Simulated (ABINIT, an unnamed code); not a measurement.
# Excitons of CsH (Pm-3m): kernels and approximations, part 3 of 3

Aim: the absorption spectrum of CsH (Pm-3m) with electron-hole interaction, and what each part of the kernel does.

ABINIT 10.8.3.22 (patched build) and the unnamed code; LDA and many-body steps on it, plane waves. Known limits of the many-body steps: not at the basis limit; no spin-orbit coupling; coarse k mesh; bindings not settled in the k mesh.

So far. Step 9 (Dielectric constant by perturbation theory): The field response gives a mean ε∞ of 3.85, which the model screening below takes as its input. Step 11 (Empty states on the mesh, 4×4×4 mesh, 19 bands): On this mesh the gap is 2.731 eV.

**13. Screening cutoff above the file's**

Level of this step: Bethe-Salpeter equation on LDA with a scissors shift, plane waves, norm-conserving pseudopotentials (ABINIT).

Input file run.abi:

```
acell 3*1.0 Angstrom
rprim 
  3.818408540000 0.000000000000 0.000000000000
  0.000000000000 3.818408540000 0.000000000000
  0.000000000000 0.000000000000 3.818408540000
ntypat 2
znucl 55 1
natom 2
typat 1 2
xred 
  0.000000000000 0.000000000000 0.000000000000
  0.500000000000 0.500000000000 0.500000000000
pp_dirpath "pseudos"
pseudos "Cs.upf, H.upf"
ecut 31
ngkpt 4 4 4
nshiftk 1
shiftk 0 0 0
kptopt 1
chksymbreak 0
istwfk *1
occopt 1
irdwfk 1
optdriver 99
bs_calctype 1
mbpt_sciss 1.935 eV
bs_loband 4
nband 8
bs_exchange_term 1
bs_coulomb_term 11
bs_coupling 0
bs_algorithm 1
bs_freq_mesh 0 7 0.05 eV
zcut 0.15 eV
ecuteps 10.8
ecutwfn 15.5
inclvkb 2
irdscr 1
indata_prefix "in"
outdata_prefix "out"
tmpdata_prefix "tmp"
```

Run with:

```bash
abinit run.abi > log
```

Numbers of over 12 decimals in the logs are rounded to 6 here.

Output:

```text
.Version 10.8.3.22 of ABINIT. v10.8.2 released Aug 2026.

 Symmetries : space group Pm -3 m (#221); Bravais cP (primitive cubic)
[... echo of the input left out ...]
== DATASET  1 ==================================================================
-   mpi_nproc: 1, omp_nthreads: -1 (-1 if OMP is not activated)

--- !DatasetInfo
iteration_state: {dtset: 1, }
dimensions: {natom: 2, nkpt: 10, mband: 8, nsppol: 1, nspinor: 1, nspden: 1, mpw: 1108, }
cutoff_energies: {ecut:  15.5, pawecutdg:  -1.0, }
electrons: {nelect:   1.00000000E+01, charge:   0.00000000E+00, occopt:   1.00000000E+00, tsmear:   1.00000000E-02, }

 Exciton: Calculation of dielectric properties by solving the Bethe-Salpeter equation
 in frequency domain and reciprocal space on a transitions basis set.
 Based on a program developed by L. Reining, V. Olevano, F. Sottile,
 S. Albrecht, and G. Onida. Incorporated in ABINIT by M. Giantomassi.

.Using double precision arithmetic ; gwpc =  8

[... cell and pseudopotentials left out ...]
--------------------------------------------------------------------------------

 ==== K-mesh for the wavefunctions ====
 Number of points in the irreducible wedge :    10
[... list of points left out ...]
 Together with 48 symmetry operations and time-reversal symmetry
 yields    64 points in the full Brillouin Zone.

 ==== Q-mesh for the screening function ====
 Number of points in the irreducible wedge :    10
[... list of points left out ...]
 Together with 48 symmetry operations and time-reversal symmetry
 yields    64 points in the full Brillouin Zone.

 vcoul_init : cutoff-mode = AUXILIARY_FUNCTION
 q-points for optical limit:   1
     1)      0.000010    0.000020    0.000030
 setmesh: FFT mesh size selected  =    20x   20x   20
[...]
average of density, n =  0.026616
 r_s =    2.0777
 omega_plasma =   15.7373 [eV]

. Writing resonant excitonic Hamiltonian on file out_BSR; file size=   0.00 [Gb].
 Direct diagonalization of the resonant excitonic Hamiltonian, Matrix size= 384
. Using LAPACK sequential version.
 Excitonic eigenvalues in eV up to n=   32
   3.73725   3.73761   3.73898   3.81855   3.81870   3.81883   5.19542   5.19897
   5.20257   5.24481   5.24603   5.28037   5.28158   5.31468   5.31535   5.35218
   5.35249   5.35529   5.41823   5.41872   5.44070   5.44490   5.44595   5.47598
   5.49387   5.50479   5.55713   5.55908   5.55972   5.56264   5.56410   5.56765

 First excitonic eigenvalue=    3.74 [eV]
 Last  excitonic eigenvalue=   16.17 [eV]

 GW  direct gap       4.42  0.00 [eV]
 EXC direct gap       3.74  0.00 [eV]
 EXC binding energy   0.69  0.00 [eV]

 Excitonic eigenvalues up to the GW energy gap [eV]
  1 (  3.74  0.00)
  2 (  3.74  0.00)
  3 (  3.74  0.00)
  4 (  3.82  0.00)
  5 (  3.82  0.00)
  6 (  3.82  0.00)

 Macroscopic dielectric function:
 omega [eV] <KS_RPA_nlf>  <GW_RPA_nlf>  <BSE>
   0.0000   3.4740   0.0000   2.7095   0.0000   3.0215   0.0000
   0.0500   3.4744   0.0027   2.7096   0.0007   3.0217   0.0012
   0.1000   3.4758   0.0054   2.7099   0.0013   3.0222   0.0023
[...]
0.4000   3.5027   0.0222   2.7166   0.0054   3.0339   0.0095
   0.4500   3.5105   0.0252   2.7185   0.0061   3.0373   0.0107

 Writing KS-RPA macroscopic dielectric function without local fields to file: out_RPA_NLF_MDF
 Writing GW-RPA macroscopic dielectric function without local fields to file: out_GW_NLF_MDF
 Writing EXC Macroscopic dielectric function to file: out_EXC_MDF

== END DATASET(S) ==============================================================
================================================================================

 -outvars: echo values of variables after computation  --------
           etotal      0.0000000000E+00
            nband           8
             nkpt          10
          spgroup         221
 [... the other variables as echoed above ...]

 Calculation completed.
```

The run ended normally, though the input holds a fault or crude settings.

The fault put into this input: screening cutoff above the file's.

**14. The runs together**

| run | mesh | transitions | broadening (eV) | direct gap (eV) | lowest state (eV) | binding (eV) | mesh cell's term (eV) | tallest peak (eV) | height |
| --- | --- | --- | --- | --- | --- | --- | --- | --- | --- |
| excitons | 4×4×4 | 768 | 0.15 | 4.423 | 3.736 | 0.687 | 0.699 | 5.50 | 8.55 |
| triplet (no exchange term) | 4×4×4 | 384 | 0.15 | 4.423 | 3.686 | 0.737 | 0.699 | - | - |
| beyond Tamm-Dancoff | 4×4×4 | 384 | 0.15 | 4.423 | 3.740 | 0.683 | 0.699 | 5.50 | 7.95 |
| RPA with local fields (no direct term) | 4×4×4 | 768 | 0.15 | 4.423 | - | - | - | 6.30 | 6.53 |
| model screening | 4×4×4 | 768 | 0.15 | 4.423 | - | - | 0.696 | 5.50 | 9.18 |
| shifted k mesh (4×4×4) | 4×4×4 | 768 | 0.15 | 4.720 | - | - | 0.696 | 4.10 | 5.50 |

**15. What came out**

- excitons: lowest state 3.736 eV (not settled in the k mesh)
- triplet (no exchange term): lowest state 3.686 eV (not settled in the k mesh)
- beyond Tamm-Dancoff: lowest state 3.740 eV (not settled in the k mesh)
- RPA with local fields (no direct term): tallest peak 6.3 eV
- model screening: tallest peak 5.5 eV
- shifted k mesh (4×4×4): tallest peak 4.1 eV

In words: On the 4×4×4 mesh the lowest exciton lies at 3.736 eV, 0.687 eV below the direct gap; one cell of the mesh carries a screened Coulomb term of 0.70 eV, so this binding is not shown settled. Triplet (no exchange term), against «excitons (4×4×4)»: the lowest state moves by −0.050 eV (keys changed: nband, bs_exchange_term and bs_freq_mesh). Triplets are dark. Beyond Tamm-Dancoff, against «excitons (4×4×4)»: the lowest state stays within 0.01 eV (keys changed: nband, bs_coupling and bs_freq_mesh). RPA with local fields (no direct term), against «excitons (4×4×4)»: the tallest peak goes from 5.50 eV to 6.30 eV (keys changed: bs_coulomb_term, bs_algorithm, bs_haydock_niter and bs_haydock_tol). Model screening, against «excitons (4×4×4)»: the tallest peak stays (keys changed: bs_coulomb_term, bs_algorithm, irdscr, mdf_epsinf, irdden, bs_haydock_niter and bs_haydock_tol). Shifted k mesh (4×4×4), against «model screening (4×4×4)»: the tallest peak goes from 5.50 eV to 4.10 eV (keys changed: shiftk, kptopt, bs_freq_mesh and ecuteps). For «beyond Tamm-Dancoff» the program prints the energy to 0.01 eV alone, so further digits and smaller shifts mean nothing. A rigid shift treats all transitions alike. In the G0W0 table the openings from the upper filled bands to the empty bands at the same k run from +1.89 to +2.59 eV (median +2.32), where the shift is +1.94 eV, so peaks stand off by such differences. Lines within a few meV of each other can be one level split by numerical noise, or distinct levels. Screening is static and electronic alone, and only transitions inside the band window count. The 4×4×4 mesh is coarse for this cell, which bears on the long-range parts of exchange and screening. The many-body steps are scalar-relativistic: spin-orbit coupling is not in them.

[Paths, hosts, dates, memory and timing lines, banners, echoed tables and standing remarks are left out of the program output.]

[Logs are printed without paths, hosts, clocks, repeated set-up lines and the standing remarks that a program may print on its own settings, such as how far it seeks lower states.]

[Runs of the session that timed out or met a known fault of the program may be left out.]

[Hosts, paths, dates, database ids (printed as entryN), source tags and the programs' standing remarks are cut or masked in the printed files.]

[G0W0 gaps are taken among the corrected bands and points alone; a level outside them can change the order at an edge.]

[Where the unnamed code stands beside ABINIT at settings called matched, ABINIT's density can come from a denser mesh and the files from another edition; pairs whose starting gaps differed by over 0.03 eV were left out, so agreement reads better than it is.]
